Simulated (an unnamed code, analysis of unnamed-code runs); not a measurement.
# V_H (site 1) in BeH2 (Ibam), charge +1, part 2 of 2

Aim: the structure, spin and electronic states of V_H (site 1) in BeH2 (Ibam) with charge +1. The model is a cell of 72 host atoms with 1 H taken out.

unnamed code; plane-wave PAW DFT, PBEsol; relaxation and single points of a defect supercell at fixed charge in a uniform background.

So far: Starting point; Relaxation, PBEsol.

## 3. Single point

Level of this step: plane-wave PAW DFT, PBEsol; single point of a charged defect supercell on the structure relaxed with PBEsol (unnamed code).

This run also reports how far each state near the gap is spread.

Contents of qp1.point/input.yaml:

```yaml
crystal:
  checkpoint: "../qp1.relax_smeared.run"
  host: checkpoint
total_charge: 1
basis:
  ecutwfc: 420
  xc_grid: 2
hamiltonian:
  xc: pbesol
kpoints:
  mp_grid: { grid: [1, 1, 1] }
scf:
  occupations: { method: fermi_dirac, width: 0.01 }
  max_iter: 100
output:
  forces: true
  eigenvalues: true
  charged_corrections:
    epsilon: [3.63, 3.74, 3.59]
    static_epsilon: [4.37, 5.16, 5.26]
    defect_position: [0.751455, 0.40254, 0.338096]
  eigenstates: { localisation: true }
  populations: true
  band_densities: [{ bands: [v1, v1] }, { bands: [c1, c1] }]
  write_density: true
  write_potential: true
  volumetric_format: npy
  elf: true
checkpoint:
  read: "../qp1.relax_smeared.run"
  write: "../qp1.point.run"
  compress: false
  write_wavefunctions: false
  write_every: 100000
```

The run is started by

```console
$ dft run input.yaml --threads 4 --pin off --max-ram 7536MiB --backend cpu --events-out ev --progress --plain --runs-dir out
```

Numbers of over 12 decimals in the logs are rounded to 6 here.

The log of the run:

```text
[...]
crystal.checkpoint: the structure is that of <dir>, a `relax` run, at its step 13: its result, under pbesol at a charge of 1 e; 71 atoms read, 0 with a starting moment; crystal.structure_sha256 for this input is
[...]
Crystal: 71 atoms, lattice volume = 527.207 Å³
Basis set: ecut = 420 eV, 10305 PW (Γ), exchange–correlation on 160×120×144 points (8 copies of the dense FFT grid, shifted against one another)
Bands: 118, of which v1, the nominal top of the filled ones, is band 47 counted from 1 (46 counted from 0)
Symmetry: 1 space group operations
[...]
k-points: 1
[...]
SCF iter   1: F=—  HF=-2906.200586 eV  |F-HF|=—  |Δ(HF+E_count)|=         —  Δρ=7.15e-7  dr2=4.34e-9  ethr=1.46e-11  ⟨swp⟩=4.0  Hψ=254  notcnv=0
[...]
SCF iter   2: F=-2906.200586 eV  HF=-2906.200586 eV  |F-HF|=3.75e-9  |Δ(HF+E_count)|=   4.53e-9  Δρ=4.47e-7  dr2=1.81e-9  ethr=4.62e-12  ⟨swp⟩=6.0  Hψ=338  notcnv=0
SCF 1 converged in 2 iterations: F = -2906.200586 eV  dr2 = 1.81e-9
[...]
SCF converged after 2 iterations
Free energy (F): -2906.200586 eV
[...]
Internal energy: -2906.200586 eV  (E = F + TS)
E sigma→0 (E₀):  -2906.200586 eV
Fermi energy:    1.339318 eV
[...]
--- Forces (eV/Å), atoms counted from 1 ---
  atom   1  Be     0.00298397    -0.00027561     0.00244596
  atom   2  Be     0.00039634     0.00066073    -0.00013122
  [... 1 atom left out ...]
  atom   4  Be    -0.00569682    -0.00112064    -0.00326585
  [... 7 atoms left out ...]
  atom  12  Be    -0.00318825    -0.00300455    -0.00122257
  [... 19 atoms left out ...]
  atom  32  H      0.00155392    -0.00004621     0.00045166
  [... 6 atoms left out ...]
  atom  39  H      0.00171428    -0.00238343     0.00210849
  [... 6 atoms left out ...]
  atom  46  H      0.00140409    -0.00091607     0.00129308
  [... 1 atom left out ...]
  atom  48  H     -0.00187207     0.00251834     0.00687852
  [... 3 atoms left out ...]
  atom  52  H     -0.00524883    -0.00100960    -0.00043445
  [... 5 atoms left out ...]
  atom  58  H     -0.00045709    -0.00163192    -0.00147003
  [... 9 atoms left out ...]
  atom  68  H      0.00163571     0.00134470    -0.00108950
  [... 1 atom left out ...]
  atom  70  H     -0.00001945     0.00231524     0.00259219
  [... 1 atom left out ...]
  max |Σ_I F_I| component: 7.66e-6 eV/Å
[...]
F Makov-Payne    = n/a  (the rows are of the electrons' constant alone; dft place-levels tells what screens the charge)
[...]
--- Band table (eV) ---
[...]
--- Löwdin populations: 71 sites ---
  site symbol       q [e]
     0     Be      0.5757
     1     Be      0.5826
  [... 1 atom left out ...]
     3     Be      0.5748
  [... 7 atoms left out ...]
    11     Be      0.5654
  [... 19 atoms left out ...]
    31      H      1.5397
  [... 6 atoms left out ...]
    38      H      1.5514
  [... 6 atoms left out ...]
    45      H      1.5748
  [... 1 atom left out ...]
    47      H      1.5525
  [... 3 atoms left out ...]
    51      H      1.5963
  [... 5 atoms left out ...]
    57      H      1.5770
  [... 9 atoms left out ...]
    67      H      1.5823
  [... 1 atom left out ...]
    69      H      1.5723
  [... 1 atom left out ...]
  spilling = 0.063718 (of n_electrons = 94.000000)
--- Band densities, each state counted as filled ---
  window                                       electrons  max residual (eV)  cut levels
  bands: [v1, v1]                               2.000000             2.7e-9           0
  bands: [c1, c1]                               2.000000             5.3e-5           0
```

Wall time 1.7 s (4 threads of Intel Xeon Platinum 8375C at 2.90GHz (Ice Lake), shared host); peak memory 0.63 GiB.

States next to the filling edge at the first k-point, on the run's own zero (eigenstates.tsv). The participation number counts the atoms that a state is spread over, of 71; bands count from 0.

| spin | band | energy (eV) | occupation | participation | largest share on | share |
| --- | --- | --- | --- | --- | --- | --- |
| both | 41 | -1.562 | 2.00 | 30.2 | H53 | 0.08 |
| both | 42 | -1.502 | 2.00 | 20.6 | H34 | 0.11 |
| both | 43 | -1.478 | 2.00 | 27.1 | H56 | 0.10 |
| both | 44 | -1.410 | 2.00 | 39.9 | H42 | 0.06 |
| both | 45 | -1.296 | 2.00 | 30.8 | H43 | 0.08 |
| both | 46 | -1.087 | 2.00 | 53.1 | H70 | 0.05 |
| both | 47 | 3.765 | 0.00 | 25.5 | Be12 | 0.12 |
| both | 48 | 3.831 | 0.00 | 45.7 | H49 | 0.05 |
| both | 49 | 4.196 | 0.00 | 44.4 | Be9 | 0.06 |
| both | 50 | 4.601 | 0.00 | 47.1 | H52 | 0.04 |
| both | 51 | 4.718 | 0.00 | 40.1 | Be1 | 0.06 |

Under PBEsol at the zone centre alone, the highest filled state is spread over 53 of 71 atoms, and the lowest empty one, 4.85 eV above it, is spread over 26 of 71 atoms.

Löwdin populations of the atoms near the centre, and their excess over far atoms of the same element, which can also hold differences between inequivalent host sites (the log counts sites from 0):

| atom | distance from the centre (Å) | electrons | excess |
| --- | --- | --- | --- |
| H32 | 2.20 | 1.540 | -0.041 |
| H48 | 2.24 | 1.552 | -0.028 |
| Be4 | 2.26 | 0.575 | 0.002 |
| Be12 | 2.34 | 0.565 | -0.007 |
| H52 | 2.35 | 1.596 | 0.016 |
| H68 | 2.38 | 1.582 | 0.002 |
| H46 | 2.41 | 1.575 | -0.006 |
| H39 | 2.46 | 1.551 | -0.029 |

Smooth density of the highest filled band in the bc plane at fractional x = 0.751, through the centre, with atoms of Be and H within 0.45 Å of it.

Ten steps, logarithmic in the rise over the least value, from '0' (0.000 Å⁻³) to '9' (0.069 Å⁻³), each cell a mean:
```
000246642000000036764200
221135542001110025774201
444212320001221013453102
566420000001232001221013
566531000100122100000002
344421002443111100000111
111210014676410000000222
210011014677530122100233
320023312566530255420123
321136652244311478752012
332146763012101589974102
344335654100001478875202
456523443100000145654102
456531222100000112221013
445420011000001222112333
332210000000000122223443
011100000000000011112321
355532100001111000000001
578764210012344320000002
579975310013467642100012
367876420013467753100001
134555310012345532000000
000111221001222112220000
000134442000110025553100
```
Columns run along b (8.5 Å), rows up along c (9.6 Å). Atoms in or near the plane, at fractional coordinates: Be at (0.11, 0.43), Be at (0.28, 0.11), H at (0.60, 0.15), H at (0.10, 0.17), H at (0.27, 0.98), H at (0.81, 0.97), H at (0.22, 0.53), H at (0.70, 0.54), H at (0.90, 0.35).

Smooth density of the lowest empty band in the bc plane at fractional x = 0.751, through the centre, with atoms of Be and H within 0.45 Å of it.

Ten steps, logarithmic in the rise over the least value, from '_' (0.00 Å⁻³) to '@' (0.11 Å⁻³), each cell a mean:
```
______..--==--..________________________________
____..--==++++--________________........________
____..--==++==--..____________..::::----::..____
______::------::____________....::------::::..__
__....__..::::..______________..::::------::..__
::----..____....________________..::::--::::____
--====--..____....________________....::::..__..
++++++++--..__::::::________________......__..--
**####**++....--==--::..____________________--++
##%%%%##**::::==++==--::__________________::==**
%%@@@@%%**::--++++++==::..________________::==**
%%@@@@%%++--++****++==--..________________::==**
##@@%%**++********++==--::________________..--**
**##**==##%%####**++==--::..__________::::....==
--==::--**######**++====::..________..::====::..
....__--++**####**++++==--::..________::==++==..
______::++**********++++==--..________..::----__
__..__..==++************++==::____________..____
::----..::++************++==::__________________
--==++==..--++**********++==::__..::::....__....
::==++==::..==++++++++++==--__::======--::......
::::------::::------::::..__..--++++++==--::....
........::::..______________::--==++++==--::....
__________..______________....::::----::::....__
```
Columns run along b (8.5 Å), rows up along c (9.6 Å). Atoms in or near the plane, at fractional coordinates: Be at (0.11, 0.43), Be at (0.28, 0.11), H at (0.60, 0.15), H at (0.10, 0.17), H at (0.27, 0.98), H at (0.81, 0.97), H at (0.22, 0.53), H at (0.70, 0.54), H at (0.90, 0.35).

Electrostatic potential energy in the bc plane at fractional x = 0.751, through the centre, with atoms of Be and H within 0.45 Å of it. With pseudopotentials it is smooth inside the atoms' cores, unlike the true potential.

Ten even steps from '0' (-23 eV) to '9' (6 eV), each cell a mean:
```
999984589999999987458999
999874489999999998328999
998877789999999999889999
878877899999999999999998
767888899988889999999998
777899998877899999999998
888899988766799999999999
999998888766899999999999
999998777888899999999999
988886467899999964799999
876675268999999950389999
862026789999999985678999
861004899999999987567899
875115899999999987657899
887767899999999998776358
777889999999999999985017
667899999999999999998557
767899999999999999999998
864689999999988999999999
950177788998850489999999
985451147898860277889999
999840005899887764578999
999861015899999752268999
999986567899999864468999
```
Columns run along b (8.5 Å; values clipped at the 3rd and 97th percentile), rows up along c (9.6 Å). Atoms in or near the plane, at fractional coordinates: Be at (0.11, 0.43), Be at (0.28, 0.11), H at (0.60, 0.15), H at (0.10, 0.17), H at (0.27, 0.98), H at (0.81, 0.97), H at (0.22, 0.53), H at (0.70, 0.54), H at (0.90, 0.35).

From the caveats of place-levels on the PBEsol run of this state at the zone centre alone, each cut to its opening words:

- charge +1: it parts from the run at its places by a charge that spreads by about 2 Å along one vector (1.1 Å or more is wide), by its potential at epsilon [3.63, 3.74, [...]
- charge +1: its only k-point is the zone centre, where a defect's energies can be off by tenths of an eV or more
- charge +1: its alignment with the host at atomic sites is doubtful: the mean over the far sites moves by +0.3463 eV from their farther parts to their nearer, more than [...]
- charge +1: its alignment with the host at atomic sites is doubtful: the bonds of the host's hydrogens, which are not read, differ in the charged cell from the host's by [...]
- charge +1: the far atoms show a dipole or second moment of the defect's charge, for which the correction takes or leaves out 0.276 eV: further moments aren't read, and [...]
- charge +1: its displacements don't fall off away from the defect: farther atoms stand 0.065 Å off the host's places

## 4. Outcome

| Property | Result |
| --- | --- |
| charge | +1 |
| total moment | none, the run has no spin polarisation |
| energy gained in the first finished relaxation of this state as set up | 2.15 eV, from the randomly displaced start |
| largest displacement from the ideal sites | 0.92 Å |
| atoms nearest to the centre | H 2.20, H 2.24, Be 2.26, Be 2.34, H 2.35, H 2.38, H 2.41 Å |
| highest filled state at the first k-point | spread over 53 of 71 atoms |
| lowest empty state at the first k-point | 4.85 eV above it, spread over 26 of 71 atoms |

At charge +1 the cell relaxes by 2.15 eV from its start (a figure that depends in part on that start) in its first finished relaxation; after the last one (PBEsol) atoms stand up to 0.92 Å from the ideal sites; at the first k-point the highest filled state is spread over 53 of 71 atoms and the lowest empty one lies 4.85 eV above it. place-levels (PBEsol) holds charge +1 at 0 μB, and puts (+1/0) at 3.35 eV above the valence top, with a gap of 4.98 eV. The energy fell by 2.154 eV from the randomly displaced start; against the sites as typed, Be12 ends farthest off, by 0.92 Å, once the mean shift is taken out. Against a neutral run at the same places, place-levels reads the difference in charge as wide (1.96 Å where it is widest against the cell, wide from 1.13 Å); the carrier so read can be that of either run. Limits: sampling at the zone centre alone can move energies of charged and open-shell states by tenths of an eV or more in cells of this size; the images are only 8.0 Å apart; PBEsol makes the gap too small and tends to spread out bound carriers.

[Logs are printed without paths, hosts, clocks, repeated set-up lines and the standing remarks that a program may print on its own settings, such as how far it seeks lower states.]

[Hosts, paths, dates, database ids (printed as entryN), source tags and the programs' standing remarks are cut or masked in the printed files.]

[A defect's name tells the site on which it was built; relaxed atoms can leave that site.]

[For some hosts the program warned that the k-mesh of the response run may be too coarse for force constants and the static dielectric constant; such warnings are not shown here.]
